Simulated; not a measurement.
# SnPHO3 (Cc): the G0W0 gap against the k mesh

Aim: the G0W0 gap of SnPHO3 (Cc) on a series of meshes, at fixed bands and cutoff.

Calculated with an electronic-structure code; G0W0 on PBE, plane waves, PAW; PAW set soft_1.

Report form: the programs' logs are mostly left out.

## 1. Set-up

The structure is monoclinic, space group Cc (No. 9). Conventional cell: a = 7.076 Å, b = 12.347 Å, c = 4.682 Å, α = 90.00°, β = 120.93°, γ = 90.00°. Nearest to Sn lie 3 O at 2.17 to 2.24 Å. Nearest to H lie 1 P at 1.41 Å. Nearest to P lie 1 H at 1.41 Å and 3 O at 1.54 to 1.55 Å. Nearest to O lie 1 P at 1.54 Å and 1 Sn at 2.24 Å. Nearest to O lie 1 P at 1.54 Å and 1 Sn at 2.17 Å. O has 1 P at 1.55 Å and 1 Sn at 2.19 Å nearest. Farther neighbours and most contacts between anions are not listed.

Structure file:

```cif
data_structure
_symmetry_space_group_name_H-M 'P 1'
_symmetry_Int_Tables_number 1
_cell_length_a 7.1153
_cell_length_b 7.1153
_cell_length_c 4.6819
_cell_angle_alpha 104.807
_cell_angle_beta 104.807
_cell_angle_gamma 120.368
_cell_volume 175.43
loop_
_atom_site_label
_atom_site_type_symbol
_atom_site_fract_x
_atom_site_fract_y
_atom_site_fract_z
_atom_site_occupancy
Sn1 Sn 0.03463 0.75762 0.94131 1
Sn2 Sn 0.75762 0.03463 0.44131 1
H3 H 0.41254 0.30196 0.89693 1
H4 H 0.30196 0.41254 0.39693 1
P5 P 0.63862 0.36570 0.10893 1
P6 P 0.36570 0.63862 0.60893 1
O7 O 0.76269 0.60704 0.41906 1
O8 O 0.60704 0.76269 0.91906 1
O9 O 0.56563 0.14316 0.17399 1
O10 O 0.14316 0.56563 0.67399 1
O11 O 0.79227 0.39886 0.91665 1
O12 O 0.39886 0.79227 0.41665 1
```

Geometry: measured cell, ions relaxed with PBE. The runs that relaxed it are not among those shown.

## 2. The 2×2×2 mesh

Now the one-shot GW correction: screening in the RPA, then the self-energy of the levels asked for. This step takes PAW set soft_1 files.

Contents of input.yaml:

```yaml
crystal:
  lattice:
    - [3.53785, -6.1734, 0.0]
    - [3.53785, 6.1734, 0.0]
    - [-2.4064519505, 0.0, 4.0161146174]
  atoms:
    - { symbol: Sn, position: [0.0346348397, 0.7576168482, 0.9413116492] }
    - { symbol: Sn, position: [0.7576168482, 0.0346348397, 0.4413116492] }
    - { symbol: H, position: [0.4125363365, 0.3019608886, 0.896928282] }
    - { symbol: H, position: [0.3019608886, 0.4125363365, 0.396928282] }
    - { symbol: P, position: [0.6386177545, 0.3656956079, 0.108934328] }
    - { symbol: P, position: [0.3656956079, 0.6386177545, 0.608934328] }
    - { symbol: O, position: [0.762687513, 0.6070401173, 0.4190579079] }
    - { symbol: O, position: [0.6070401173, 0.762687513, 0.9190579079] }
    - { symbol: O, position: [0.5656347291, 0.1431609431, 0.173991049] }
    - { symbol: O, position: [0.1431609431, 0.5656347291, 0.673991049] }
    - { symbol: O, position: [0.7922713772, 0.3988630448, 0.916646784] }
    - { symbol: O, position: [0.3988630448, 0.7922713772, 0.416646784] }
kpoints:
  mp_grid: { grid: [2, 2, 2] }
hamiltonian:
  xc: pbe
  pseudopotentials: { kind: paw, paw: { folder: soft_1 } }
scf:
  occupations: { method: fixed }
gw:
  n_empty_bands: 398
  ecut_chi: 100
  qp_bands: [v4, c4]
  qp_kpoints: band_edges
  screening: { model: contour_deformation }
```

On the command line:

```sh
$ dft run input.yaml --threads 2 --pin off --max-ram 92160MiB --backend cuda --events-out ev --progress --plain --runs-dir out --devices 1 --max-vram 13GiB
```

It took 14 s on 1 × NVIDIA H100 80GB HBM3 (shared by 6 runs) with 2 threads of AMD EPYC 7R13 (Zen 3), shared host; peak memory 1.4 GiB; 19 s of CPU time.

Numbers from this step:

```
bands summed                                 : 436
RPA ε∞ on this mesh (eigenvalues)            : 3.281, 3.417, 3.455
plane waves in the screening matrix          : 389
q-points in the mesh                         : 8
G0W0 gap on the mesh                         : 5.189 eV
k of the valence top                         : 0, 0, 0
k of the conduction bottom                   : 0, 0, -0.5
starting gap on the mesh                     : 3.596 eV
Z at the valence top                         : 0.7897
Z at the conduction bottom                   : 0.8178
least direct G0W0 gap on the computed points : 5.436 eV
```

The gap on the mesh goes from 3.60 eV to 5.19 eV, a correction of +1.59 eV. Between the two edge states, bare exchange in place of the xc potential would open the gap by 7.06 eV, and correlation takes back 5.46 eV.

## 3. The 2×2×4 mesh

A second mesh at equal bands and cutoff isolates the sampling error.

Changes to input.yaml since step 2:

```diff
@@ -19,3 +19,3 @@
 kpoints:
-  mp_grid: { grid: [2, 2, 2] }
+  mp_grid: { grid: [2, 2, 4] }
 hamiltonian:
```

Run time: 16 s. Hardware: 1 × NVIDIA H100 80GB HBM3 (shared by 6 runs) with 2 threads; peak memory 1.5 GiB.

Numbers from this step:

```
bands summed                                 : 436
RPA ε∞ on this mesh (eigenvalues)            : 3.287, 3.409, 3.459
plane waves in the screening matrix          : 389
q-points in the mesh                         : 16
G0W0 gap on the mesh                         : 5.188 eV
k of the valence top                         : 0, 0, 0
k of the conduction bottom                   : 0, 0, -0.5
starting gap on the mesh                     : 3.596 eV
Z at the valence top                         : 0.7909
Z at the conduction bottom                   : 0.8193
least direct G0W0 gap on the computed points : 5.436 eV
```

Against the run with 2×2×2 mesh, 398 empty bands, screening to 100 eV, PAW set soft_1 files, the gap moves by −0.001 eV.

## 4. The 4×4×4 mesh

Changes to input.yaml since step 3:

```diff
@@ -19,3 +19,3 @@
 kpoints:
-  mp_grid: { grid: [2, 2, 4] }
+  mp_grid: { grid: [4, 4, 4] }
 hamiltonian:
```

The job ended after 3.4 min (1 × NVIDIA H100 80GB HBM3 (shared by 6 runs) with 2 threads; peak memory 2.4 GiB; 5.5 min of CPU time).

Numbers from this step:

```yaml
bands_summed: 436
rpa_eps_infinity_on_this_mesh_eigenvalues: 3.272, 3.376, 3.436
plane_waves_in_the_screening_matrix: 389
g0w0_gap_on_the_mesh: 5.182 eV
k_of_the_valence_top: 0, 0, 0
k_of_the_conduction_bottom: 0, 0, -0.5
starting_gap_on_the_mesh: 3.596 eV
least_direct_g0w0_gap_on_the_computed_points: 5.425 eV
```

Against the run with 2×2×4 mesh, 398 empty bands, screening to 100 eV, PAW set soft_1 files, the gap moves by −0.006 eV.

## 5. The 4×4×6 mesh

Changes to input.yaml since step 4:

```diff
@@ -19,3 +19,3 @@
 kpoints:
-  mp_grid: { grid: [4, 4, 4] }
+  mp_grid: { grid: [4, 4, 6] }
 hamiltonian:
```

The job ended after 2.5 min (1 × NVIDIA H100 80GB HBM3 (shared by 6 runs) with 2 threads; peak memory 2.9 GiB; 3.8 min of CPU time).

Numbers from this step:

| Quantity | Value |
| --- | --- |
| bands summed | 436 |
| RPA ε∞ on this mesh (eigenvalues) | 3.272, 3.376, 3.436 |
| plane waves in the screening matrix | 389 |
| G0W0 gap on the mesh | 5.182 eV |
| k of the valence top | 0, 0, 0 |
| k of the conduction bottom | 0, 0, -0.5 |
| starting gap on the mesh | 3.596 eV |
| least direct G0W0 gap on the computed points | 5.426 eV |

Against the run with 4×4×4 mesh, 398 empty bands, screening to 100 eV, PAW set soft_1 files, the gap moves by +0.000 eV.

## 6. The meshes together

Times are wall times on 1 × NVIDIA H100 80GB HBM3 (shared by 6 runs) with 2 threads of AMD EPYC 7R13 (Zen 3), shared host, good to a factor of about two.

| mesh | points | irreducible | start (eV) | G0W0 (eV) | shift (eV) | RPA ε∞ (mean) | time |
| --- | --- | --- | --- | --- | --- | --- | --- |
| 2×2×2 | 8 | 6 | 3.596 | 5.189 | +1.593 | 3.38 | 14 s |
| 2×2×4 | 16 | 9 | 3.596 | 5.188 | +1.591 | 3.39 | 16 s |
| 4×4×4 | 64 | 24 | 3.596 | 5.182 | +1.585 | 3.36 | 3.4 min |
| 4×4×6 | 96 | 34 | 3.596 | 5.182 | +1.585 | 3.36 | 2.5 min |

## 7. Summary of results

| Quantity | Value |
| --- | --- |
| 2×2×2 | 5.189 eV (shift +1.593) |
| 2×2×4 | 5.188 eV (shift +1.591) |
| 4×4×4 | 5.182 eV (shift +1.585) |
| 4×4×6 | 5.182 eV (shift +1.585) |
| settings | PBE start, 398 empty bands, 100 eV |

**Reading.** The shift is +1.59 eV on 2×2×2 and +1.59 eV on 4×4×6; the last step moves it by +0.000 eV. The RPA ε∞ (mean) ranges from 3.36 to 3.39 and ends at 3.36. From 8 to 96 points the time grows 11-fold. Bands and cutoff are modest here, so the values stand off the basis limit. The many-body steps are scalar-relativistic: spin-orbit coupling is not in them.

[Paths, hosts, dates, memory and timing lines, banners, echoed tables and standing remarks are left out of the program output.]

[Logs are printed without paths, hosts, clocks, repeated set-up lines and the standing remarks that a program may print on its own settings, such as how far it seeks lower states.]

[Runs of the session that timed out or met a known fault of the program may be left out.]

[Cells called generated may have been cut or substituted from an entry of the Crystallography Open Database or the Materials Project.]

[Hosts, paths, dates, database ids (printed as entryN), source tags and the programs' standing remarks are cut or masked in the printed files.]
